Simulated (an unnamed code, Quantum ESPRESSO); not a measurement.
# NaBi (P4/mmm): electron–phonon coupling with Quantum ESPRESSO, part 2 of 2

Each step names its level of theory.

So far. Step 2 (Tight relaxation): The largest force is now zero by symmetry and the largest stress component 0.0089 GPa, small enough for phonons. The relaxed cell has a = 3.381, c = 4.841 Å (conventional setting).

## Step 4: Second program, ground state

ph.x needs a tightly converged ground state on the same k mesh; the cell is that of the step before.

This step: DFT PBEsol, scalar-relativistic, plane waves, PseudoDojo norm-conserving pseudopotentials (Quantum ESPRESSO 7.5).

Contents of pw.in:

```
&control
   calculation = 'scf'
   prefix = 'x'
   outdir = './tmp'
   pseudo_dir = './pseudo'
   tprnfor = .true.
   tstress = .true.
/
&system
   ibrav = 6
   celldm(1) = 6.3899262
   celldm(3) = 1.43174903
   nat = 2
   ntyp = 2
   ecutwfc = 88.0
   ecutrho = 352.0
   occupations = 'smearing'
   smearing = 'fd'
   degauss = 0.00734986
   nbnd = 22
/
&electrons
   conv_thr = 1.0d-11
   mixing_beta = 0.5
/
ATOMIC_SPECIES
 Na     22.9898  Na.upf
 Bi    208.9804  Bi.upf
ATOMIC_POSITIONS crystal
 Na     0.500000000   0.500000000   0.500000000
 Bi     0.000000000   0.000000000   0.000000000
K_POINTS automatic
 6 6 5 0 0 0
```

Command:

```sh
$ OMP_NUM_THREADS=1 mpirun -n 4 pw.x -nk 4 -in pw.in > pw.x.log
```

The log of the run:

```text
Program PWSCF v.7.5

     This program is part of the open-source Quantum ESPRESSO suite
     for quantum simulation of materials; please cite
         "P. Giannozzi et al., J. Phys.:Condens. Matter 21 395502 (2009);
         "P. Giannozzi et al., J. Phys.:Condens. Matter 29 465901 (2017);
         "P. Giannozzi et al., J. Chem. Phys. 152 154105 (2020);
     in publications or presentations arising from this work. More details at

     G-vector sticks info
     --------------------
     sticks:   dense  smooth     PW     G-vecs:    dense   smooth      PW
     Sum        1137    1137    341                41647    41647    6577

     Using Slab Decomposition

     bravais-lattice index     =            6
     lattice parameter (alat)  =       6.3899  a.u.
     unit-cell volume          =     373.5549 (a.u.)^3
     number of atoms/cell      =            2
     number of atomic types    =            2
     number of electrons       =        24.00
     number of Kohn-Sham states=           22
     kinetic-energy cutoff     =      88.0000  Ry
     charge density cutoff     =     352.0000  Ry
     scf convergence threshold =      1.0E-11
     mixing beta               =       0.5000
     number of iterations used =            8  plain     mixing
     Exchange-correlation= PBESOL
                           (   1   4  10   8   0   0   0)

     celldm(1)=   6.389926  celldm(2)=   0.000000  celldm(3)=   1.431749
     celldm(4)=   0.000000  celldm(5)=   0.000000  celldm(6)=   0.000000

     crystal axes: (cart. coord. in units of alat)
               a(1) = (   1.000000   0.000000   0.000000 )
               a(2) = (   0.000000   1.000000   0.000000 )
               a(3) = (   0.000000   0.000000   1.431749 )

     reciprocal axes: (cart. coord. in units 2 pi/alat)
               b(1) = (  1.000000  0.000000  0.000000 )
               b(2) = (  0.000000  1.000000  0.000000 )
               b(3) = (  0.000000  0.000000  0.698446 )

     PseudoPot. # 1 for Na read from file:
     ./pseudo/Na.upf
     Pseudo is Norm-conserving, Zval =  9.0
     Using radial grid of 2016 points,  4 beta functions with:
                l(1) =   0
                l(2) =   0
                l(3) =   1
                l(4) =   1

     PseudoPot. # 2 for Bi read from file:
     ./pseudo/Bi.upf
     Pseudo is Norm-conserving + core correction, Zval = 15.0
     Using radial grid of 1472 points,  6 beta functions with:
                l(1) =   0
                l(2) =   0
                l(3) =   1
                l(4) =   1
                l(5) =   2
                l(6) =   2

     atomic species   valence    mass     pseudopotential
     Na                9.00    22.98980     Na( 1.00)
     Bi               15.00   208.98040     Bi( 1.00)

     16 Sym. Ops., with inversion, found

   Cartesian axes

     site n.     atom                  positions (alat units)
         1        Na     tau(   1) = (   0.5000000   0.5000000   0.7158745  )
         2        Bi     tau(   2) = (   0.0000000   0.0000000   0.0000000  )

     number of k points=    30  Fermi-Dirac smearing, width (Ry)=  0.0073
                       cart. coord. in units 2pi/alat
        k(    1) = (   0.0000000   0.0000000   0.0000000), wk =   0.0111111
        k(    2) = (   0.0000000   0.0000000   0.1396893), wk =   0.0222222
        k(    3) = (   0.0000000   0.0000000   0.2793786), wk =   0.0222222
        k(    4) = (   0.0000000   0.1666667   0.0000000), wk =   0.0444444
        k(    5) = (   0.0000000   0.1666667   0.1396893), wk =   0.0888889
        k(    6) = (   0.0000000   0.1666667   0.2793786), wk =   0.0888889
        k(    7) = (   0.0000000   0.3333333   0.0000000), wk =   0.0444444
        k(    8) = (   0.0000000   0.3333333   0.1396893), wk =   0.0888889
        k(    9) = (   0.0000000   0.3333333   0.2793786), wk =   0.0888889
        k(   10) = (   0.0000000  -0.5000000   0.0000000), wk =   0.0222222
        k(   11) = (   0.0000000  -0.5000000   0.1396893), wk =   0.0444444
        k(   12) = (   0.0000000  -0.5000000   0.2793786), wk =   0.0444444
        k(   13) = (   0.1666667   0.1666667   0.0000000), wk =   0.0444444
        k(   14) = (   0.1666667   0.1666667   0.1396893), wk =   0.0888889
        k(   15) = (   0.1666667   0.1666667   0.2793786), wk =   0.0888889
        k(   16) = (   0.1666667   0.3333333   0.0000000), wk =   0.0888889
[...]
k(   23) = (   0.3333333   0.3333333   0.1396893), wk =   0.0888889
        k(   24) = (   0.3333333   0.3333333   0.2793786), wk =   0.0888889
        k(   25) = (   0.3333333  -0.5000000   0.0000000), wk =   0.0444444
        k(   26) = (   0.3333333  -0.5000000   0.1396893), wk =   0.0888889
        k(   27) = (   0.3333333  -0.5000000   0.2793786), wk =   0.0888889
        k(   28) = (  -0.5000000  -0.5000000   0.0000000), wk =   0.0111111
        k(   29) = (  -0.5000000  -0.5000000   0.1396893), wk =   0.0222222
        k(   30) = (  -0.5000000  -0.5000000   0.2793786), wk =   0.0222222

     Dense  grid:    41647 G-vectors     FFT dimensions: (  40,  40,  60)

     Initial potential from superposition of free atoms

     starting charge      23.9928, renormalised to      24.0000
     Starting wfcs are   14 randomized atomic wfcs +    8 random wfcs

     Self-consistent Calculation

     iteration #  1     ecut=    88.00 Ry     beta= 0.50
     Davidson diagonalization with overlap
     ethr =  1.00E-02,  avg # of iterations =  5.9

     Threshold (ethr) on eigenvalues was too large:
     Diagonalizing with lowered threshold

     Davidson diagonalization with overlap
     ethr =  3.89E-05,  avg # of iterations =  5.6

     total energy              =    -255.16860806 Ry
     estimated scf accuracy    <       0.00947938 Ry

     iteration #  2     ecut=    88.00 Ry     beta= 0.50
     Davidson diagonalization with overlap
     ethr =  3.95E-05,  avg # of iterations =  1.0

     total energy              =    -255.16886148 Ry
     estimated scf accuracy    <       0.00124570 Ry

     iteration #  3     ecut=    88.00 Ry     beta= 0.50
     Davidson diagonalization with overlap
     ethr =  5.19E-06,  avg # of iterations =  2.0

     total energy              =    -255.16894283 Ry
     estimated scf accuracy    <       0.00006501 Ry

     iteration #  4     ecut=    88.00 Ry     beta= 0.50
     Davidson diagonalization with overlap
     ethr =  2.71E-07,  avg # of iterations =  1.2

     total energy              =    -255.16894540 Ry
     estimated scf accuracy    <       0.00000248 Ry

     iteration #  5     ecut=    88.00 Ry     beta= 0.50
     Davidson diagonalization with overlap
     ethr =  1.03E-08,  avg # of iterations =  1.9

     total energy              =    -255.16894565 Ry
     estimated scf accuracy    <       0.00000009 Ry

     iteration #  6     ecut=    88.00 Ry     beta= 0.50
     Davidson diagonalization with overlap
     ethr =  3.90E-10,  avg # of iterations =  2.0

     total energy              =    -255.16894566 Ry
     estimated scf accuracy    <          3.9E-09 Ry

     iteration #  7     ecut=    88.00 Ry     beta= 0.50
     Davidson diagonalization with overlap
     ethr =  1.64E-11,  avg # of iterations =  2.3

     total energy              =    -255.16894566 Ry
     estimated scf accuracy    <          3.5E-10 Ry

     iteration #  8     ecut=    88.00 Ry     beta= 0.50
     Davidson diagonalization with overlap
     ethr =  1.45E-12,  avg # of iterations =  2.0

     total energy              =    -255.16894566 Ry
     estimated scf accuracy    <          1.1E-11 Ry

     iteration #  9     ecut=    88.00 Ry     beta= 0.50
     Davidson diagonalization with overlap
     ethr =  1.00E-13,  avg # of iterations =  2.0

     End of self-consistent calculation

          k = 0.0000 0.0000 0.0000 (  5247 PWs)   bands (ev):

   -44.2768 -16.3760 -16.3586 -16.3586 -14.7997 -14.5840 -14.5719 -14.5164
   -14.5164  -4.1607   5.8742   8.3976  10.9056  10.9056  14.1768  14.7233
    19.4857  19.9049  20.6909  20.6909  20.7490  20.8630

          k = 0.0000 0.0000 0.1397 (  5263 PWs)   bands (ev):

   -44.2768 -16.3771 -16.3589 -16.3589 -14.7996 -14.5840 -14.5705 -14.5162
   -14.5162  -4.0976   4.7841  10.1640  10.9625  10.9625  14.3177  14.9354
    18.2565  18.8442  19.0602  19.0602  21.6846  22.8673

          k = 0.0000 0.0000 0.2794 (  5224 PWs)   bands (ev):

   -44.2767 -16.3790 -16.3594 -16.3594 -14.7995 -14.5839 -14.5683 -14.5159
   -14.5159  -3.9894   3.7868  11.0599  11.0599  13.1139  14.5654  15.5591
    16.7397  17.6375  18.1084  18.1084  18.1557  25.0938

          k = 0.0000 0.1667 0.0000 (  5223 PWs)   bands (ev):

   -44.2761 -16.3751 -16.3726 -16.3575 -14.7652 -14.5984 -14.5534 -14.5323
   -14.5150  -3.8593   6.1993   7.8192   9.0243  11.2345  14.7257  16.5153
    16.9786  18.6377  20.0143  20.9595  21.0680  22.4842

          k = 0.0000 0.1667 0.1397 (  5227 PWs)   bands (ev):

   -44.2761 -16.3759 -16.3725 -16.3577 -14.7652 -14.5984 -14.5521 -14.5327
   -14.5149  -3.8001   5.1270   8.0772  10.6055  11.2957  14.6785  15.2779
    17.8715  18.9568  19.3206  19.9580  21.9801  22.6692

          k = 0.0000 0.1667 0.2794 (  5214 PWs)   bands (ev):

   -44.2761 -16.3770 -16.3727 -16.3580 -14.7651 -14.5985 -14.5500 -14.5332
   -14.5147  -3.6989   4.1510   8.2703  11.4008  13.3825  14.0638  15.3745
    17.3761  18.0533  18.3652  18.8382  21.8475  22.6178

          k = 0.0000 0.3333 0.0000 (  5203 PWs)   bands (ev):

   -44.2748 -16.4004 -16.3733 -16.3554 -14.7122 -14.6271 -14.5638 -14.5122
   -14.5003  -3.0805   4.8262   7.0267   9.9016  12.0338  13.7249  14.2856
    15.9322  19.6153  19.9879  20.8155  21.7409  21.8168

          k = 0.0000 0.3333 0.1397 (  5209 PWs)   bands (ev):

   -44.2748 -16.4001 -16.3732 -16.3553 -14.7121 -14.6272 -14.5653 -14.5123
   -14.4993  -3.0325   4.9241   6.0881  11.3240  12.1067  12.3197  15.8439
    16.6447  19.6917  19.9558  19.9842  20.2954  22.7894

          k = 0.0000 0.3333 0.2794 (  5200 PWs)   bands (ev):

[...]
18.0515  19.0570  19.1258  19.6593  20.3622  20.3941

          k = 0.0000-0.5000 0.0000 (  5192 PWs)   bands (ev):

[...]
17.3837  17.4003  18.8822  21.4330  22.2409  22.5695

          k = 0.0000-0.5000 0.1397 (  5192 PWs)   bands (ev):

[...]
17.5309  17.5472  18.9899  20.5479  21.0467  21.9953

          k = 0.0000-0.5000 0.2794 (  5176 PWs)   bands (ev):

[...]
17.7585  18.1113  19.2192  19.3042  20.0125  20.4750

          k = 0.1667 0.1667 0.0000 (  5233 PWs)   bands (ev):

[...]
17.0998  17.5439  18.8373  19.1022  19.6479  23.6761

          k = 0.1667 0.1667 0.1397 (  5213 PWs)   bands (ev):

[...]
17.7033  18.5960  19.7385  19.8928  20.2600  22.3044

          k = 0.1667 0.1667 0.2794 (  5218 PWs)   bands (ev):

[...]
17.5368  18.6008  19.1915  20.0279  21.9811  22.1784

          k = 0.1667 0.3333 0.0000 (  5206 PWs)   bands (ev):

[...]
15.6489  17.7715  18.7599  19.9040  21.7171  23.7098

          k = 0.1667 0.3333 0.1397 (  5198 PWs)   bands (ev):

[...]
k = 0.1667 0.3333 0.2794 (  5205 PWs)   bands (ev):

[...]
k = 0.1667-0.5000 0.0000 (  5208 PWs)   bands (ev):

[...]
k = 0.1667-0.5000 0.1397 (  5200 PWs)   bands (ev):

[...]
k = 0.1667-0.5000 0.2794 (  5190 PWs)   bands (ev):

[...]
k = 0.3333 0.3333 0.0000 (  5218 PWs)   bands (ev):

[...]
k = 0.3333 0.3333 0.1397 (  5192 PWs)   bands (ev):

[...]
k = 0.3333 0.3333 0.2794 (  5213 PWs)   bands (ev):

[...]
k = 0.3333-0.5000 0.0000 (  5186 PWs)   bands (ev):

[...]
k = 0.3333-0.5000 0.1397 (  5194 PWs)   bands (ev):

[...]
14.7565  15.7299  16.9875  18.6120  22.0473  25.6631

          k = 0.3333-0.5000 0.2794 (  5210 PWs)   bands (ev):

   -44.2722 -16.4086 -16.3940 -16.3676 -14.6947 -14.5770 -14.5587 -14.5371
   -14.4570  -1.3849   4.8971   6.8589   7.1827  10.7189  12.0217  12.9690
    15.3265  17.1781  19.2013  20.4400  22.9092  23.2220

          k =-0.5000-0.5000 0.0000 (  5204 PWs)   bands (ev):

   -44.2716 -16.4054 -16.4054 -16.3630 -14.7154 -14.5762 -14.5762 -14.4895
   -14.4539  -0.9651   5.2577   5.2577   9.5330  10.2686  13.6682  14.3702
    14.3702  14.6236  14.6236  15.7282  19.6251  29.2185

          k =-0.5000-0.5000 0.1397 (  5156 PWs)   bands (ev):

   -44.2716 -16.4061 -16.4061 -16.3643 -14.7142 -14.5755 -14.5755 -14.4895
   -14.4524  -0.9236   5.3280   5.3280   8.7397  10.4395  12.6640  12.6640
    14.9032  15.2047  16.9300  16.9300  20.9208  27.2780

          k =-0.5000-0.5000 0.2794 (  5216 PWs)   bands (ev):

   -44.2716 -16.4073 -16.4073 -16.3665 -14.7121 -14.5744 -14.5744 -14.4895
   -14.4501  -0.8536   5.4507   5.4507   7.8811  10.7964  11.6425  11.6425
    13.8558  18.1250  19.6833  19.6833  23.2713  23.4935

     the Fermi energy is     8.0955 ev

!    total energy              =    -255.16894566 Ry
     estimated scf accuracy    <          1.0E-12 Ry
     smearing contrib. (-TS)   =      -0.00224247 Ry
     internal energy E=F+TS    =    -255.16670320 Ry

     The total energy is F=E-TS. E is the sum of the following terms:
     one-electron contribution =    -117.03442367 Ry
     hartree contribution      =      68.29421674 Ry
     xc contribution           =     -56.48053769 Ry
     ewald contribution        =    -149.94595858 Ry

     convergence has been achieved in   9 iterations

     Forces acting on atoms (cartesian axes, Ry/au):

     atom    1 type  1   force =     0.00000000    0.00000000    0.00000000
     atom    2 type  2   force =     0.00000000    0.00000000    0.00000000

     Total force =     0.000000     Total SCF correction =     0.000000

     Computing stress (Cartesian axis) and pressure

          total   stress  (Ry/bohr**3)                   (kbar)     P=        1.60
  -0.00002261   0.00000000   0.00000000           -3.33        0.00        0.00
   0.00000000  -0.00002261   0.00000000            0.00       -3.33        0.00
   0.00000000   0.00000000   0.00007786            0.00        0.00       11.45

     Writing all to output data dir ./tmp/x.save/ :
     XML data file, charge density, pseudopotentials, collected wavefunctions

   JOB DONE.
```

Numbers from this step:

| Quantity | Value |
| --- | --- |
| pressure | 0.1597 GPa |

With these potentials, mesh and smearing the cell is at 0.16 GPa.

## Step 5: Summary of results

| Quantity | Value |
| --- | --- |
| phonon run of the rows without a label of their own | PBEsol, q 1×1×1, k 6×6×5 |

What this shows: Spin–orbit coupling, left out here, matters for Bi.

[Logs are printed without paths, hosts, clocks, repeated set-up lines and the standing remarks that a program may print on its own settings, such as how far it seeks lower states.]

[Hosts, paths, dates, database ids (printed as entryN), source tags and the programs' standing remarks are cut or masked in the printed files.]
